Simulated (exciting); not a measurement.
# Electron–core-hole interaction in the O K spectrum of RbBe2BO3F2

Aim: the O K absorption edge of RbBe2BO3F2 with the electron–hole interaction treated explicitly, and what each term of the kernel does.

Program: exciting sodium. Level of theory: X-ray absorption, core-level Bethe-Salpeter equation, exchange and statically screened direct term, Tamm-Dancoff, all-electron LAPW+lo LDA. Results are calculated unless marked as measured.

## (1) The structure

The structure is trigonal, space group R32 (No. 155). Conventional cell: a = 4.439 Å, b = 4.439 Å, c = 19.820 Å, α = 90.00°, β = 90.00°, γ = 120.00°. Rb has 6 F at 2.83 Å and 6 O at 3.64 Å nearest. Nearest to F lie 1 Be at 1.53 Å and 3 Rb at 2.83 Å. O has 2 B at 1.37 to 3.07 Å and 4 Be at 1.64 to 2.96 Å and 2 Rb at 3.64 Å nearest. B has 3 O at 1.37 Å nearest. Nearest to Be lie 1 F at 1.53 Å and 3 O at 1.64 Å. Farther neighbours and most contacts between anions are not listed.

As a file:

```cif
data_structure
_symmetry_space_group_name_H-M 'P 1'
_symmetry_Int_Tables_number 1
_cell_length_a 7.0863
_cell_length_b 7.0863
_cell_length_c 7.0863
_cell_angle_alpha 36.503
_cell_angle_beta 36.503
_cell_angle_gamma 36.503
_cell_volume 112.73
loop_
_atom_site_label
_atom_site_type_symbol
_atom_site_fract_x
_atom_site_fract_y
_atom_site_fract_z
_atom_site_occupancy
Rb1 Rb 0.00000 0.00000 0.00000 1
F2 F 0.72767 0.72767 0.72767 1
F3 F 0.27233 0.27233 0.27233 1
O4 O 0.50000 0.80805 0.19195 1
O5 O 0.80805 0.19195 0.50000 1
O6 O 0.19195 0.50000 0.80805 1
B7 B 0.50000 0.50000 0.50000 1
Be8 Be 0.80487 0.80487 0.80487 1
Be9 Be 0.19513 0.19513 0.19513 1
```

Differences between curves are given as r.m.s. difference over r.m.s. height.

## (2) The self-consistent potential

The species files are the program's own, with muffin-tin radii set in the input.

input.xml reads:

```
<input>
  <title>RbBe2BO3F2</title>
  <structure speciespath="." autormt="false" epslat="1.0e-5">
    <crystal>
      <basevect>4.1939636739 2.4213860561 12.4847905945</basevect>
      <basevect>-4.1939636739 2.4213860561 12.4847905945</basevect>
      <basevect>0.0000000000 -4.8427721123 12.4847905945</basevect>
    </crystal>
    <species speciesfile="Rb.xml" rmt="1.901">
      <atom coord="0.0000000000 0.0000000000 0.0000000000"/>
    </species>
    <species speciesfile="F.xml" rmt="1.253">
      <atom coord="0.7276666667 0.7276666667 0.7276666667"/>
      <atom coord="0.2723333333 0.2723333333 0.2723333333"/>
    </species>
    <species speciesfile="O.xml" rmt="1.253">
      <atom coord="0.5000000000 0.8080500000 0.1919500000"/>
      <atom coord="0.8080500000 0.1919500000 0.5000000000"/>
      <atom coord="0.1919500000 0.5000000000 0.8080500000"/>
    </species>
    <species speciesfile="B.xml" rmt="1.253">
      <atom coord="0.5000000000 0.5000000000 0.5000000000"/>
    </species>
    <species speciesfile="Be.xml" rmt="1.552">
      <atom coord="0.8048666667 0.8048666667 0.8048666667"/>
      <atom coord="0.1951333333 0.1951333333 0.1951333333"/>
    </species>
  </structure>
  <groundstate do="fromscratch" xctype="LDA_PW" ngridk="3 3 3" rgkmax="6.5" gmaxvr="14" nempty="8" swidth="0.001" maxscl="100" epsengy="1e-5"/>
</input>
```

Run with:

```bash
> OMP_NUM_THREADS=1 mpirun -n 4 exciting
```

Numbers of over 12 decimals in the logs are rounded to 6 here.

Output:

```text
EXCITING SODIUM started
********************************************************************************
* Ground-state run starting from atomic densities                              *
********************************************************************************
+ Starting initialization                                                      +
[... lattice and species ...]
 Spin treatment                             :    spin-unpolarised
 Number of Bravais lattice symmetries       :      12
[...]
valence-band maximum at    6      0.3333  0.3333  0.3333
     conduction-band minimum at    1      0.0000  0.0000  0.0000
+ Self-consistent loop stopped                                                 +
 STATE.OUT is written
********************************************************************************
* Groundstate module stopped                                                   *
********************************************************************************
 Total time spent (seconds)                 :       327.44
| EXCITING SODIUM stopped                                                      =
[key lines of the parts left out:]
Total energy                               :     -3455.47616525
Fermi energy                               :         0.12602225
```

It took 5.5 min on 4 MPI ranks of Arm Neoverse V1, shared host.

The mesh shows a gap of 5.82 eV. Core levels (Dirac, from the valence top):

| atom | level | energy (eV) |
| --- | --- | --- |
| O | 1s1/2 | -499.5 |

## (3) A richer basis for the empty states

Each species file gets more local orbitals, built from u and its energy derivative at 0.15 Ha and u at 0.9 Ha.

input.xml is that of step 2.

SPECIES.xml, added lines reads:

```
<lo l="L">  <!-- L = 0, 1, 2 -->
  <wf matchingOrder="0" trialEnergy="0.1500" searchE="false"/>
  <wf matchingOrder="1" trialEnergy="0.1500" searchE="false"/>
  <wf matchingOrder="0" trialEnergy="0.9000" searchE="false"/>
</lo>
```

Run with:

```bash
> OMP_NUM_THREADS=1 mpirun -n 4 exciting
```

Output:

```text
EXCITING SODIUM started
********************************************************************************
* Ground-state run starting from atomic densities                              *
********************************************************************************
+ Starting initialization                                                      +
[... lattice and species ...]
 Spin treatment                             :    spin-unpolarised
 Number of Bravais lattice symmetries       :      12
[...]
valence-band maximum at    6      0.3333  0.3333  0.3333
     conduction-band minimum at    1      0.0000  0.0000  0.0000
+ Self-consistent loop stopped                                                 +
 STATE.OUT is written
********************************************************************************
* Groundstate module stopped                                                   *
********************************************************************************
 Total time spent (seconds)                 :       311.22
| EXCITING SODIUM stopped                                                      =
[key lines of the parts left out:]
Total energy                               :     -3455.47821122
Fermi energy                               :         0.12621302
```

Wall time 5.2 min (4 MPI ranks).

Against the first ground state the total energy moves by -6 meV an atom and the gap by 0.00 eV.

## (4) Screening, kernels and BSE for O atom 4

The absorber has nearest neighbours 1 B at 1.37 Å and 2 Be at 1.64 Å (site symmetry 2).

Changes to input.xml since step 3:

```diff
@@ -28,3 +28,20 @@
   </structure>
-  <groundstate do="fromscratch" xctype="LDA_PW" ngridk="3 3 3" rgkmax="6.5" gmaxvr="14" nempty="8" swidth="0.001" maxscl="100" epsengy="1e-5"/>
+  <groundstate do="skip" xctype="LDA_PW" ngridk="3 3 3" rgkmax="6.5" gmaxvr="14" nempty="8" swidth="0.001" maxscl="100" epsengy="1e-5"/>
+  <xs xstype="BSE" ngridk="3 3 3" ngridq="3 3 3" vkloff="0.097 0.273 0.493" rgkmax="6.5" nempty="47" gqmax="3" lmaxapwwf="5" lmaxemat="2" broad="0.01654" tevout="true">
+    <energywindow intv="18.124 19.741" points="439"/>
+    <screening screentype="full" nempty="75"/>
+    <BSE xas="true" xasspecies="3" xasatom="1" xasedge="K" bsetype="singlet" nstlxas="1 43"/>
+    <qpointset>
+      <qpoint>0 0 0</qpoint>
+    </qpointset>
+    <plan>
+      <doonly task="xsgeneigvec"/>
+      <doonly task="writepmatxs"/>
+      <doonly task="scrgeneigvec"/>
+      <doonly task="scrwritepmat"/>
+      <doonly task="screen"/>
+      <doonly task="scrcoulint"/>
+      <doonly task="exccoulint"/>
+    </plan>
+  </xs>
 </input>
```

input.xml for the last start (plan only) reads:

```
  <plan>
    <doonly task="bse"/>
  </plan>
```

Run with:

```bash
> OMP_NUM_THREADS=1 mpirun -n 4 exciting
> OMP_NUM_THREADS=4 exciting
```

Output:

```text
| EXCITING SODIUM started for task xsgeneigvec ( 301)                          =
One-shot GS runs for BSE calculations
One-shot GS runs for k+qmt/2 grids
Info(xsgeneigvec): Generating eigenvectors for Q-point      1
Info(xsgeneigvec): Generation of eigenvectors finished
| EXCITING SODIUM started for task writepmatxs ( 320)                          =
Info(writepmatxs): Momentum matrix elements finished
| EXCITING SODIUM started for task scrgeneigvec ( 401)                         =
One-shot GS runs for BSE calculations
One-shot GS runs for k+qmt/2 grids
[...]
Info(setup_bse_block): Setting up RR part of hamiltonian
Info(setup_bse_block): Singlet spin state
Info(bse): Diagonalizing RR Hamiltonian (TDA)
Info(bse): Invoking Lapack routine ZHEEVR
      2322 eigen solutions found in the interval:
         i1=       1 i2=    2322
Info(bse): Writing excition energies and oscillator strengths to text file.
Info(makespectrum_dist): Making spectrum using formula for coupling with time reversed AR basis.
Info(makespectrum_dist): Using formalism for vanishing momentum transfer.
Info(writederived): Writing quantities derived from the macroscopic dielectric function.
Info(bselauncher): Spectrum finished for iqmt=  1
Info(bselauncher): All done for BSE type singlet
```

Run time: 43 min. Hardware: 4 MPI ranks.

Wall time by task: xsgeneigvec 76 s, writepmatxs 8.6 s, scrgeneigvec 74 s, scrwritepmat 10 s, screen 12 min, scrcoulint 20 min, exccoulint 7.3 min, bse 9.6 s.

The O K spectrum of O atom 4 (energy from the Kohn–Sham onset, core level to the lowest empty state found on the meshes used, 505.19 eV; the ground-state mesh sets it, and the shifted mesh has its lowest transition 0.28 eV above it; Im ε scaled to the maximum of the singlet run; cut below the end of the band set):

| E (eV) | isotropic | ε ⊥ c | ε ∥ c |
| --- | --- | --- | --- |
| -6.0 | 0.02 | 0.01 | 0.04 |
| -5.5 | 0.02 | 0.01 | 0.05 |
| -5.0 | 0.03 | 0.02 | 0.06 |
| -4.5 | 0.04 | 0.02 | 0.09 |
| -4.0 | 0.06 | 0.02 | 0.15 |
| -3.5 | 0.11 | 0.03 | 0.29 |
| -3.0 | 0.26 | 0.04 | 0.70 |
| -2.5 | 0.64 | 0.05 | 1.82 |
| -2.0 | 0.41 | 0.08 | 1.07 |
| -1.5 | 0.22 | 0.12 | 0.41 |
| -1.0 | 0.17 | 0.14 | 0.24 |
| -0.5 | 0.23 | 0.23 | 0.22 |
| 0.0 | 0.30 | 0.30 | 0.30 |
| 0.5 | 0.33 | 0.30 | 0.37 |
| 1.0 | 0.40 | 0.36 | 0.48 |
| 1.5 | 0.45 | 0.45 | 0.45 |
| 2.0 | 0.44 | 0.49 | 0.34 |
| 2.5 | 0.46 | 0.53 | 0.32 |
| 3.0 | 0.58 | 0.69 | 0.36 |
| 3.5 | 0.74 | 0.96 | 0.30 |
| 4.0 | 0.90 | 1.21 | 0.28 |
| 4.5 | 1.00 | 1.34 | 0.31 |
| 5.0 | 0.86 | 1.12 | 0.32 |
| 5.5 | 0.76 | 0.95 | 0.36 |
| 6.0 | 0.61 | 0.73 | 0.36 |
| 6.5 | 0.50 | 0.59 | 0.33 |
| 7.0 | 0.45 | 0.51 | 0.33 |
| 7.5 | 0.40 | 0.46 | 0.28 |
| 8.0 | 0.38 | 0.43 | 0.26 |
| 8.5 | 0.36 | 0.44 | 0.21 |
| 9.0 | 0.35 | 0.44 | 0.17 |
| 9.5 | 0.33 | 0.42 | 0.15 |
| 10.0 | 0.29 | 0.36 | 0.15 |
| 10.5 | 0.24 | 0.27 | 0.19 |
| 11.0 | 0.22 | 0.23 | 0.20 |
| 11.5 | 0.23 | 0.24 | 0.22 |
| 12.0 | 0.22 | 0.22 | 0.23 |
| 12.5 | 0.19 | 0.19 | 0.19 |
| 13.0 | 0.16 | 0.17 | 0.15 |
| 13.5 | 0.15 | 0.16 | 0.14 |
| 14.0 | 0.15 | 0.15 | 0.14 |
| 14.5 | 0.14 | 0.13 | 0.15 |
| 15.0 | 0.13 | 0.12 | 0.16 |
| 15.5 | 0.12 | 0.10 | 0.15 |
| 16.0 | 0.10 | 0.09 | 0.13 |
| 16.5 | 0.09 | 0.08 | 0.11 |
| 17.0 | 0.09 | 0.08 | 0.10 |
| 17.5 | 0.09 | 0.08 | 0.11 |
| 18.0 | 0.09 | 0.08 | 0.11 |

Maxima (height): -2.4 eV (0.67), 1.7 eV (0.46) and 4.4 eV (1.00).

The Hamiltonian has 2322 rows. The lowest groups of eigenvalues and the brightest ones, on the scale above (the program counts from the shifted mesh's onset, 0.28 eV higher). Core spinors bring spin-forbidden partners, so dark means forbidden by spin or by symmetry, and the shifted mesh splits states that symmetry would keep together:

| energy (eV) | states within 10 meV | relative strength |
| --- | --- | --- |
| -2.461 | 1 | dark |
| -2.405 | 1 | 1.00 |
| -1.507 | 2 | 0.062 |
| -0.611 | 2 | 0.048 |
| -0.311 | 2 | 0.024 |
| -0.269 | 2 | 0.064 |
| 0.873 | 2 | 0.071 |
| 4.282 | 2 | 0.090 |
| 4.354 | 4 | 0.11 |
| 4.670 | 2 | 0.084 |
| 4.714 | 2 | 0.085 |
| 5.509 | 2 | 0.083 |

## (5) Independent particles

Changes to input.xml since step 4:

```diff
@@ -32,3 +32,3 @@
     <screening screentype="full" nempty="75"/>
-    <BSE xas="true" xasspecies="3" xasatom="1" xasedge="K" bsetype="singlet" nstlxas="1 43"/>
+    <BSE xas="true" xasspecies="3" xasatom="1" xasedge="K" bsetype="IP" nstlxas="1 43"/>
     <qpointset>
@@ -37,9 +37,3 @@
     <plan>
-      <doonly task="xsgeneigvec"/>
-      <doonly task="writepmatxs"/>
-      <doonly task="scrgeneigvec"/>
-      <doonly task="scrwritepmat"/>
-      <doonly task="screen"/>
-      <doonly task="scrcoulint"/>
-      <doonly task="exccoulint"/>
+      <doonly task="bse"/>
     </plan>
```

Run with:

```bash
> OMP_NUM_THREADS=4 exciting
```

Output:

```text
| EXCITING SODIUM started for task bse ( 445)                                  =
Info(bselauncher): Init time:    1.118988
Info(bselauncher): Setting up and diagonalizing BSE Hamiltonian.
Info(bselauncher): Using momentum transfer vectors from list :   1 to  1
Info(bselauncher): Distributing qmt-points over   1 processes.
Info(bselauncher): BSE type: IP
Info(bselauncher): Momentum transfer list index: iqmt=  1
Info(bselauncher): Momentum transfer: vqmtl=   0.000   0.000   0.000
Info(bse): Inspecting occupations...
Info(setranges_modxs): Number of non-reduced k-points:       27
[...]
highest unoccupied state:  67
  Opening gap with a scissor of:      0.000/H      0.000/eV
Info(select_transitions): Number of participating transitions:    2322
Info(bse): Selecting transitions...
Info(bse):bsegap (eV):   505.475134
Info(bse): IP requested, nothing much to do
Info(bse): Writing excition energies and oscillator strengths to text file.
Info(makespectrum_dist): Making spectrum using formula for coupling with time reversed AR basis.
Info(makespectrum_dist): Using formalism for vanishing momentum transfer.
Info(writederived): Writing quantities derived from the macroscopic dielectric function.
Info(bselauncher): Spectrum finished for iqmt=  1
Info(bselauncher): All done for BSE type IP
```

Elapsed: 3 s, on 4 threads.

Maxima (height): 1.8 eV (0.41), 4.9 eV (0.30), 10.1 eV (0.67) and 13.4 eV (0.74). Against the singlet run the r.m.s. difference is 86 %. Moving the earlier curve by +7.3 eV leaves 39 %. The highest maximum lies at 13.4 eV (0.74), against 4.4 eV (1.00).

## (6) Exchange alone

Changes to input.xml since step 5:

```diff
@@ -32,3 +32,3 @@
     <screening screentype="full" nempty="75"/>
-    <BSE xas="true" xasspecies="3" xasatom="1" xasedge="K" bsetype="IP" nstlxas="1 43"/>
+    <BSE xas="true" xasspecies="3" xasatom="1" xasedge="K" bsetype="RPA" nstlxas="1 43"/>
     <qpointset>
```

Run with:

```bash
> OMP_NUM_THREADS=4 exciting
```

Output:

```text
| EXCITING SODIUM started for task bse ( 445)                                  =
Info(bselauncher): Init time:    1.119620
Info(bselauncher): Setting up and diagonalizing BSE Hamiltonian.
Info(bselauncher): Using momentum transfer vectors from list :   1 to  1
Info(bselauncher): Distributing qmt-points over   1 processes.
Info(bselauncher): BSE type: RPA
Info(bselauncher): Momentum transfer list index: iqmt=  1
Info(bselauncher): Momentum transfer: vqmtl=   0.000   0.000   0.000
Info(bse): Inspecting occupations...
Info(setranges_modxs): Number of non-reduced k-points:       27
[...]
Info(setup_bse_block): Setting up RR part of hamiltonian
Info(setup_bse_block): Using RPA approximation
Info(bse): Diagonalizing RR Hamiltonian (TDA)
Info(bse): Invoking Lapack routine ZHEEVR
      2322 eigen solutions found in the interval:
         i1=       1 i2=    2322
Info(bse): Writing excition energies and oscillator strengths to text file.
Info(makespectrum_dist): Making spectrum using formula for coupling with time reversed AR basis.
Info(makespectrum_dist): Using formalism for vanishing momentum transfer.
Info(writederived): Writing quantities derived from the macroscopic dielectric function.
Info(bselauncher): Spectrum finished for iqmt=  1
Info(bselauncher): All done for BSE type RPA
```

Wall time 10 s (4 threads).

Maxima (height): 1.9 eV (0.39), 5.0 eV (0.29), 10.1 eV (0.66) and 13.4 eV (0.75). The spectrum differs from the independent-particle run by 4 % r.m.s.

(Continued in part 2 of 2.)

[Banner, clock and machine lines of the logs are left out without a mark of their own.]

[Logs are printed without paths, hosts, clocks, repeated set-up lines and the standing remarks that a program may print on its own settings, such as how far it seeks lower states.]

[Hosts, paths, dates, database ids (printed as entryN), source tags and the programs' standing remarks are cut or masked in the printed files.]
